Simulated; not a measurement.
**Cost against accuracy in the optics of NiH2O2 (model structure)**

Settings are changed, step by step, from a base run on NiH2O2 (model structure). The cell was made here by substitution or stacking, whether or not such a phase is known.

Calculated with an electronic-structure code; DFT, PBE, plane-wave PAW, default files, scalar-relativistic, independent-particle optical response without local fields.

Report form: the programs' logs are mostly left out.

## 1. The starting structure

The cell holds 5 atoms: 1 Ni, 2 O and 2 H. Cell: a = 3.036 Å, b = 3.036 Å, c = 31.379 Å, α = 90.0°, β = 90.0°, γ = 59.8°. All Mg replaced by Ni in a single layer of MgH2O2. Vacuum lies along c. The height across the vacuum is the one that the program set for its solve, not the one typed.

## 2. Relaxation

Spectra hang on bond lengths, so the cell is first brought to its minimum.

This step: DFT, PBE, plane-wave PAW, default files, scalar-relativistic, relaxation.

input.yaml reads:

```yaml
crystal:
  lattice:
    - [3.03551772, 0.0, 0.0]
    - [1.52781565, 2.62300345, 0.0]
    - [0.0, 0.0, 19.97103023]
  atoms:
    - { symbol: Ni, position: [0.32734111, 0.33081311, 0.5], spin: 1.0 }
    - { symbol: O, position: [0.0, 0.0, 0.55013869] }
    - { symbol: O, position: [0.65815421, 0.65815421, 0.44986131] }
    - { symbol: H, position: [0.91421383, 0.07616783, 0.5948791] }
    - { symbol: H, position: [0.58198638, 0.74394038, 0.4051209] }
  periodic: [true, true, false]
magnetization:
  spin_polarized: true
kpoints:
  mp_grid: { grid: [10, 10, 1] }
scf:
  occupations: { method: fermi_dirac, width: 0.05 }
hamiltonian:
  xc: pbe
  pseudopotentials: { kind: paw }
output:
  forces: true
  stress: true
relax:
  f_tol: 0.02
  max_steps: 50
  cell: {}
```

The run is started by

```sh
$ dft run input.yaml --threads 4 --pin off --max-ram 8192MiB --backend cpu --events-out ev --progress --plain --runs-dir out
```

It took 27 s on 4 threads of AMD EPYC 9R45, shared host; peak memory 0.81 GiB; 1.7 min of CPU time.

With the open boundary the program solves in a cell lengthened to 31.4 Å along the normal; volumes below are of that cell.

Relaxation path:

```tsv
step	energy less that of the first step (eV)	largest force component (eV/Å)	volume (Å³)
1	0.0000	2.2987	249.85
2	-0.1669	0.5069	256.72
3	-0.2157	0.3623	265.94
4	-0.2281	0.2465	269.80
5	-0.2262	0.5344	269.45
6	-0.2332	0.0456	268.62
7	-0.2337	0.0053	268.24
8*	-0.2579	0.0035	268.24
9	-0.2572	0.0098	270.54
10	-0.2568	0.0006	271.06
11*	-0.2593	0.0009	271.06
```

Relaxation steps marked * repeat the geometry before them on a plane-wave basis chosen anew for their cell, so energy and pressure can jump there. Relaxation step 5 was tried and not accepted.

The run keeps the 2 symmetry operations that it works with, so distortions that break them were not tested.

```tsv
cell as run	before	after	change
a (Å)	3.036	3.158	+4.0 %
b (Å)	3.036	3.158	+4.0 %
γ (°)	59.78	60.00	+0.4 %
```

The atoms that moved most (Å, along periodic axes as changes of fractional coordinates times the final cell, across vacuum about the mean position):

```tsv
atom	dx	dy	dz	length
H5	0.073	-0.134	-0.069	0.167
H4	0.079	-0.131	0.069	0.167
O2	-0.072	0.078	-0.005	0.106
O3	-0.031	0.101	0.005	0.106
Ni1	-0.049	0.085	0.000	0.098
```

The relaxed structure:

```xyz
5
Lattice="3.1583 -0.0060 0.0000 1.5844 2.7321 0.0000 0.0000 0.0000 31.3793" Properties=species:S:1:pos:R:3
Ni    1.5092    0.9867    9.9855
O    -0.0717    0.0780   10.9815
O     3.0901    1.8954    8.9895
H     3.0866    0.0720   11.9496
H     3.0901    1.8955    8.0214
```

The relaxation ends with a largest force component of 9.4e-4 eV/Å.

## 3. Spectrum

With the density converged, the vertical transitions are summed over the zone.

This step: DFT, PBE, plane-wave PAW, default files, scalar-relativistic, independent-particle optical response without local fields.

input.yaml reads:

```yaml
crystal:
  lattice:
    - [3.1582978402, -0.0059918063, 0.0]
    - [1.5844349408, 2.732114029, 0.0]
    - [0.0, 0.0, 18.93]
  atoms:
    - { symbol: Ni, position: [0.2963389558, 0.3618152562, 0.5], spin: 1.0 }
    - { symbol: O, position: [-0.0369868534, 0.0284843333, 0.5526135034] }
    - { symbol: O, position: [0.6296698787, 0.6951410654, 0.4473864966] }
    - { symbol: H, position: [0.9629979369, 0.0284786, 0.6037551761] }
    - { symbol: H, position: [0.629675612, 0.6951562751, 0.3962448239] }
magnetization:
  spin_polarized: true
kpoints:
  mp_grid: { grid: [10, 10, 1] }
scf:
  occupations: { method: gaussian, width: 0.02 }
hamiltonian:
  xc: pbe
  pseudopotentials: { kind: paw }
output:
  optics:
    e_range: [0, 20]
    de: 0.05
    sigma: 0.1
    nscf_kmesh: { grid: [15, 15, 1] }
    bands: { spectra_wanted_up_to: 20 }
```

The job ended after 21 s (4 threads; peak memory 2 GiB; 81 s of CPU time).

Numbers from this step:

- magnetization: 2.000 μB
- absolute magnetization: 2.044 μB
- site moments: 1.597, 0.07159, 0.07159, 0.001400, 0.001400 μB
- static polarisability along x: 1.343 Å
- onset (0.5 % absorbance, or the direct gap if higher): 1.688 eV
- strongest absorbance peak: 12.61 eV
- peak absorbance: 9.066 %
- least direct gap on the mesh: 1.096 eV
- bands summed: 76
- spectra valid up to: 26.24 eV
- program's estimate of the k-sum error in Im epsilon: 0.07 %
- electrons in the f-sum: 12.52

The absorbance of the free sheet, E ∥ x or y has structure finer than the step of the table below, so its rows give means over 1 eV, whole bins alone (the curve runs from 0 to 20 eV). Peaks (eV: height): 2.3: 1.89, 5.0: 7.63, 5.4: 7.83, 12.6: 9.06, 16.4: 8.21.

Absorbance of the free sheet, E ∥ x or y against photon energy; means over each step:

photon energy (eV), absorbance of the free sheet, E ∥ x or y (%) and a bar:
```
        1       0.02 
        2       1.11 ####
        3       0.51 ##
        4       1.65 ######
        5       5.50 ####################
        6       3.35 ############
        7       1.46 #####
        8       1.94 #######
        9       3.36 ############
       10       3.92 ##############
       11       4.29 ###############
       12       5.80 #####################
       13       8.32 ##############################
       14       6.97 #########################
       15       6.23 ######################
       16       7.90 ############################
       17       6.51 #######################
       18       4.84 #################
       19       4.38 ################
```

## 4. Sum at the mesh points, 13×13×1

How good is the plain sum over mesh points?

input.yaml, as its differences from that of step 3:

```diff
@@ -25,3 +25,4 @@
     sigma: 0.1
-    nscf_kmesh: { grid: [15, 15, 1] }
+    nscf_kmesh: { grid: [13, 13, 1] }
+    kdotp_interpolation: "off"
     bands: { spectra_wanted_up_to: 20 }
```

Wall time 12 s (4 threads); peak memory 1.3 GiB; 45 s of CPU time.

The sum runs over mesh points 0.18 Å⁻¹ apart with no interpolation, so peaks are partly noise of the mesh and static values carry its error.

The absorbance of the free sheet has structure finer than the step of the table below, so its rows give means over 0.5 eV, whole bins alone (the curve runs from 0 to 20 eV). Peaks (eV: height): base run 2.30: 1.89, 5.05: 7.63, 5.40: 7.83, 12.60: 9.06, 16.40: 8.21; sum at the mesh points, 13×13×1 5.05: 7.48, 5.40: 7.89, 12.55: 9.73, 13.00: 9.26, 15.75: 8.44, 16.40: 9.31, 16.80: 8.26.

The runs together. Table of absorbance of the free sheet by photon energy; means over each step:

```tsv
photon energy (eV)	base run (%)	sum at the mesh points, 13×13×1 (%)
0.5	0	0
1.0	0.00575	0.00565
1.5	0.205	0.188
2.0	1.25	1.26
2.5	1.09	1.11
3.0	0.431	0.410
3.5	0.801	0.798
4.0	1.61	1.73
4.5	2.72	2.55
5.0	5.96	6.03
5.5	6.51	6.41
6.0	3.01	3.09
6.5	1.48	1.38
7.0	1.39	1.51
7.5	1.58	1.55
8.0	1.96	1.95
8.5	2.49	2.55
9.0	3.42	3.24
9.5	3.82	3.89
10.0	3.98	3.97
10.5	3.99	4.05
11.0	4.29	4.38
11.5	4.69	4.42
12.0	5.42	5.62
12.5	8.16	8.19
13.0	8.38	8.26
13.5	7.33	7.37
14.0	7.19	7.18
14.5	6.07	6.14
15.0	6.32	6.17
15.5	7.19	7.28
16.0	7.91	7.84
16.5	7.92	7.89
17.0	6.42	6.55
17.5	5.36	5.20
18.0	4.89	5.11
18.5	4.10	3.91
19.0	4.39	4.33
19.5	4.92	5.16
```

The static polarisability stays at 1.34 Å and the least direct gap stays at 1.10 eV, in 56 % of the base run's time.

## 5. Spin-orbit coupling

Spin-orbit coupling splits p, d and f bands, most on heavy atoms, and doubles the states to solve for.

This step: DFT, PBE, plane-wave PAW, default files, with spin-orbit coupling, independent-particle optical response without local fields.

input.yaml, as its differences from that of step 4:

```diff
@@ -6,3 +6,3 @@
   atoms:
-    - { symbol: Ni, position: [0.2963389558, 0.3618152562, 0.5], spin: 1.0 }
+    - { symbol: Ni, position: [0.2963389558, 0.3618152562, 0.5], spin: 1.0, spin_axis: [0.0, 0.0, 1.0] }
     - { symbol: O, position: [-0.0369868534, 0.0284843333, 0.5526135034] }
@@ -12,3 +12,4 @@
 magnetization:
-  spin_polarized: true
+  noncollinear: true
+  spin_orbit: true
 kpoints:
@@ -19,3 +20,3 @@
   xc: pbe
-  pseudopotentials: { kind: paw }
+  pseudopotentials: { kind: paw_fr }
 output:
@@ -25,4 +26,3 @@
     sigma: 0.1
-    nscf_kmesh: { grid: [13, 13, 1] }
-    kdotp_interpolation: "off"
+    nscf_kmesh: { grid: [15, 15, 1] }
     bands: { spectra_wanted_up_to: 20 }
```

Run time: 97 s. Hardware: 4 threads; peak memory 3.3 GiB.

Read-outs, printed or worked out from the files:

```
magnetization                                         : 1.994 μB
absolute magnetization                                : 2.041 μB
static polarisability along x                         : 1.344 Å
onset (0.5 % absorbance, or the direct gap if higher) : 1.686 eV
peak absorbance                                       : 9.078 %
least direct gap on the mesh                          : 1.056 eV
bands summed                                          : 148
spectra valid up to                                   : 25.76 eV
electrons in the f-sum                                : 12.35
```

The absorbance of the free sheet has structure finer than the step of the table below, so its rows give means over 0.5 eV, whole bins alone (the curve runs from 0 to 20 eV). Peaks (eV: height): base run 2.30: 1.89, 5.05: 7.63, 5.40: 7.83, 12.60: 9.06, 16.40: 8.21; spin-orbit coupling 2.30: 1.82, 5.05: 7.61, 5.40: 7.79, 12.60: 9.08, 16.40: 8.23.

The runs together. The absorbance of the free sheet by photon energy; means over each step:

```tsv
photon energy (eV)	base run (%)	spin-orbit coupling (%)
0.5	0	0
1.0	0.00575	0.00619
1.5	0.205	0.212
2.0	1.25	1.24
2.5	1.09	1.08
3.0	0.431	0.444
3.5	0.801	0.812
4.0	1.61	1.60
4.5	2.72	2.71
5.0	5.96	5.94
5.5	6.51	6.50
6.0	3.01	3.02
6.5	1.48	1.48
7.0	1.39	1.39
7.5	1.58	1.58
8.0	1.96	1.96
8.5	2.49	2.49
9.0	3.42	3.42
9.5	3.82	3.83
10.0	3.98	3.97
10.5	3.99	4.01
11.0	4.29	4.29
11.5	4.69	4.68
12.0	5.42	5.43
12.5	8.16	8.17
13.0	8.38	8.35
13.5	7.33	7.35
14.0	7.19	7.17
14.5	6.07	6.09
15.0	6.32	6.33
15.5	7.19	7.19
16.0	7.91	7.90
16.5	7.92	7.92
17.0	6.42	6.42
17.5	5.36	5.34
18.0	4.89	4.90
18.5	4.10	4.10
19.0	4.39	4.38
19.5	4.92	4.93
```

The static polarisability stays at 1.34 Å, the least direct gap goes from 1.10 to 1.06 eV, the onset stays at 1.69 eV and the strongest peak stays at 12.6 eV, at 4.6 times the base run's time.

## 6. One more variant

In this try the input is made faulty on purpose, to show what that does.

This step: DFT, PBE, plane-wave PAW, default files, scalar-relativistic, independent-particle optical response without local fields.

input.yaml reads:

```yaml
crystal:
  lattice:
    - [3.1582978402, -0.0059918063, 0.0]
    - [1.5844349408, 2.732114029, 0.0]
    - [0.0, 0.0, 18.93]
  atoms:
    - { symbol: Ni, position: [0.2963389558, 0.3618152562, 0.5], spin: 1.0 }
    - { symbol: O, position: [-0.0369868534, 0.0284843333, 0.5526135034] }
    - { symbol: O, position: [0.6296698787, 0.6951410654, 0.4473864966] }
    - { symbol: H, position: [0.9629979369, 0.0284786, 0.6037551761] }
    - { symbol: H, position: [0.629675612, 0.6951562751, 0.3962448239] }
magnetization:
  spin_polarized: true
kpoints:
  mp_grid: { grid: [10, 10, 1] }
scf:
  occupations: { method: gaussian, width: 0.02 }
  max_iter: 60
hamiltonian:
  xc: pbe
  pseudopotentials: { kind: paw }
output:
  optics:
    e_range: [0, 20]
    de: 0.05
    sigma: 2.0
    nscf_kmesh: { grid: [15, 15, 1] }
    bands: { spectra_wanted_up_to: 20 }
```

It took 23 s on 4 threads; peak memory 2.3 GiB; 85 s of CPU time.

The run finished. A setting was moved off its sound value on purpose, so it serves as a test and not as the result.

The fault put into the input: lines several electronvolts wide (output.optics.sigma = 2.0).

The cure is to go back to the base run's input.

The static polarisability goes from 1.34 to 1.44 Å, the least direct gap stays at 1.10 eV and the strongest peak, at 12.6 eV before, now lies at 14.5 eV, at about the same cost. The lines are 2 eV wide here and 0.1 eV there, which moves peaks by itself.

The absorbance of the free sheet has structure finer than the step of the table below, so its rows give means over 0.5 eV, whole bins alone (the curve runs from 0 to 20 eV). Peaks (eV: height): sound run 2.30: 1.89, 5.05: 7.63, 5.40: 7.83, 12.60: 9.06, 16.40: 8.21; this run 14.50: 7.05.

The runs together. The absorbance of the free sheet by photon energy; means over each step:

```tsv
photon energy (eV)	sound run (%)	this run (%)
0.5	0	0.0370
1.0	0.00575	0.139
1.5	0.205	0.305
2.0	1.25	0.533
2.5	1.09	0.822
3.0	0.431	1.18
3.5	0.801	1.62
4.0	1.61	2.11
4.5	2.72	2.61
5.0	5.96	3.02
5.5	6.51	3.26
6.0	3.01	3.29
6.5	1.48	3.15
7.0	1.39	2.95
7.5	1.58	2.79
8.0	1.96	2.75
8.5	2.49	2.87
9.0	3.42	3.12
9.5	3.82	3.47
10.0	3.98	3.86
10.5	3.99	4.31
11.0	4.29	4.80
11.5	4.69	5.31
12.0	5.42	5.83
12.5	8.16	6.30
13.0	8.38	6.66
13.5	7.33	6.90
14.0	7.19	7.02
14.5	6.07	7.05
15.0	6.32	7.03
15.5	7.19	6.95
16.0	7.91	6.82
16.5	7.92	6.61
17.0	6.42	6.31
17.5	5.36	5.96
18.0	4.89	5.61
18.5	4.10	5.31
19.0	4.39	5.09
19.5	4.92	4.94
```

## 7. Functional LDA

Another local or semilocal functional on the same cell shows how much of the result is the choice of functional.

This step: DFT, LDA, plane-wave PAW, default files, scalar-relativistic, independent-particle optical response without local fields.

input.yaml, as its differences from that of step 6:

```diff
@@ -17,5 +17,4 @@
   occupations: { method: gaussian, width: 0.02 }
-  max_iter: 60
 hamiltonian:
-  xc: pbe
+  xc: lda
   pseudopotentials: { kind: paw }
@@ -25,3 +24,3 @@
     de: 0.05
-    sigma: 2.0
+    sigma: 0.1
     nscf_kmesh: { grid: [15, 15, 1] }
```

Elapsed: 23 s, on 4 threads; peak memory 2 GiB.

Numbers from this step:

| Property | Result |
| --- | --- |
| magnetization | 2.000 μB |
| site moments | 1.555, 0.08000, 0.08000, 0.001399, 0.001399 μB |
| static polarisability along x | 1.757 Å |
| onset (0.5 % absorbance, or the direct gap if higher) | 1.172 eV |
| strongest absorbance peak | 12.59 eV |
| peak absorbance | 8.860 % |
| least direct gap on the mesh | 0.9730 eV |
| bands summed | 76 |
| spectra valid up to | 26.28 eV |
| electrons in the f-sum | 12.60 |

The absorbance of the free sheet has structure finer than the step of the table below, so its rows give means over 1 eV, whole bins alone (the curve runs from 0 to 20 eV). Peaks (eV: height): base run 2.3: 1.89, 5.0: 7.63, 5.4: 7.83, 12.6: 9.06, 16.4: 8.21; functional LDA 1.7: 2.64, 4.7: 7.82, 5.1: 8.12, 12.6: 8.86, 13.8: 7.50, 16.4: 8.38, 19.6: 5.74.

The runs together. Absorbance of the free sheet against photon energy; means over each step:

```tsv
photon energy (eV)	base run (%)	functional LDA (%)
1	0.0158	0.364
2	1.11	1.26
3	0.512	0.463
4	1.65	2.55
5	5.50	6.60
6	3.35	2.00
7	1.46	1.53
8	1.94	2.26
9	3.36	3.67
10	3.92	3.91
11	4.29	4.37
12	5.80	6.48
13	8.32	8.23
14	6.97	6.70
15	6.23	6.81
16	7.90	7.80
17	6.51	5.91
18	4.84	4.47
19	4.38	4.61
```

The static polarisability goes from 1.34 to 1.76 Å, the least direct gap goes from 1.10 to 0.973 eV, the onset goes from 1.69 to 1.17 eV and the strongest peak stays at 12.6 eV, at about the same cost.

## 8. Cutoff, 300 eV

Against step 3, at the same geometry, the cutoff changes.

A check of the basis size.

This step: DFT, PBE, plane-wave PAW, default files, scalar-relativistic, independent-particle optical response without local fields.

input.yaml, as its differences from that of step 7:

```diff
@@ -18,4 +18,6 @@
 hamiltonian:
-  xc: lda
+  xc: pbe
   pseudopotentials: { kind: paw }
+basis:
+  ecutwfc: 300
 output:
```

A lower cutoff is cheaper; the question is how far the property drifts.

Wall time 17 s (4 threads); peak memory 1.7 GiB; 60 s of CPU time.

This step gave:

| Item | Value |
| --- | --- |
| absolute magnetization | 2.094 μB |
| site moments | 1.598, 0.07082, 0.07082, 0.001368, 0.001368 μB |
| static polarisability along x | 1.341 Å |
| onset (0.5 % absorbance, or the direct gap if higher) | 1.681 eV |
| peak absorbance | 8.787 % |
| least direct gap on the mesh | 1.151 eV |
| spectra valid up to | 26.23 eV |
| program's estimate of the k-sum error in Im epsilon | 0.08 % |
| electrons in the f-sum | 12.44 |

The absorbance of the free sheet has structure finer than the step of the table below, so its rows give means over 1 eV, whole bins alone (the curve runs from 0 to 20 eV). Peaks (eV: height): base run 2.3: 1.89, 5.0: 7.63, 5.4: 7.83, 12.6: 9.06, 16.4: 8.21; cutoff, 300 eV 2.2: 1.88, 5.0: 7.58, 5.3: 7.80, 12.6: 8.79, 16.4: 8.26.

The runs together. The absorbance of the free sheet by photon energy; means over each step:

```tsv
photon energy (eV)	base run (%)	cutoff, 300 eV (%)
1	0.0158	0.0109
2	1.11	1.12
3	0.512	0.493
4	1.65	1.80
5	5.50	5.79
6	3.35	2.85
7	1.46	1.40
8	1.94	1.93
9	3.36	3.30
10	3.92	3.82
11	4.29	4.28
12	5.80	5.66
13	8.32	8.21
14	6.97	6.96
15	6.23	6.16
16	7.90	7.88
17	6.51	6.49
18	4.84	4.94
19	4.38	4.34
```

The static polarisability stays at 1.34 Å, the least direct gap goes from 1.10 to 1.15 eV, the onset goes from 1.69 to 1.68 eV and the strongest peak stays at 12.6 eV, at about the same cost.

## 9. The ladder

Missteps, static runs and runs along another axis are left out of this table.

Times are for 4 threads of AMD EPYC 9R45, shared host. The series side by side:

```tsv
no.	run	static polarisability along x (Å)	least direct gap on the mesh (eV)	time	memory (GiB)
1	spectrum	1.343	1.096	21 s	2.0
2	sum at the mesh points, 13×13×1 (k not converged)	1.343	1.096	12 s	1.3
3	spin-orbit coupling	1.344	1.056	97 s	3.3
4	functional LDA	1.757	0.9730	23 s	2.0
5	cutoff, 300 eV	1.341	1.151	17 s	1.7
```

## 10. What came out

| Item | Value |
| --- | --- |
| static polarisability along x | 1.34 Å |
| onset (0.5 % absorbance, or the direct gap if higher) | 1.69 eV |
| strongest absorbance peak | 12.6 eV |
| peak absorbance | 9.07 % |

What this shows: The static polarisability, missteps apart, moves most in “functional LDA” (+31 %). It changes by under 1 % in “cutoff, 300 eV”, “spin-orbit coupling” and “sum at the mesh points, 13×13×1”. The absorbance passes 0.5 % only at 1.69 eV, 0.59 eV above the least direct gap: the lowest transitions are weak or forbidden for this polarisation, or few states take part. Across the runs of step 9 the static polarisability along x runs from 1.34 Å (cutoff, 300 eV) to 1.76 Å (functional LDA), while the wall time spans a factor of 8.2. Excitons and phonon-assisted transitions are missing, and so are local fields; PBE gaps are as a rule too small, which pulls the onset down and the polarisability up. In the base run ε includes the program's bounded estimate of what the bands above those summed add. The magnetic state comes from one start and need not be the lowest. In the base run the cell is 18.9 Å high, and the in-plane polarisability is (ε − 1) times that height over 4π; a run in another cell uses its own height.

[Logs are printed without paths, hosts, clocks, repeated set-up lines and the standing remarks that a program may print on its own settings, such as how far it seeks lower states.]

[Hosts, paths, dates, database ids (printed as entryN), source tags and the programs' standing remarks are cut or masked in the printed files.]
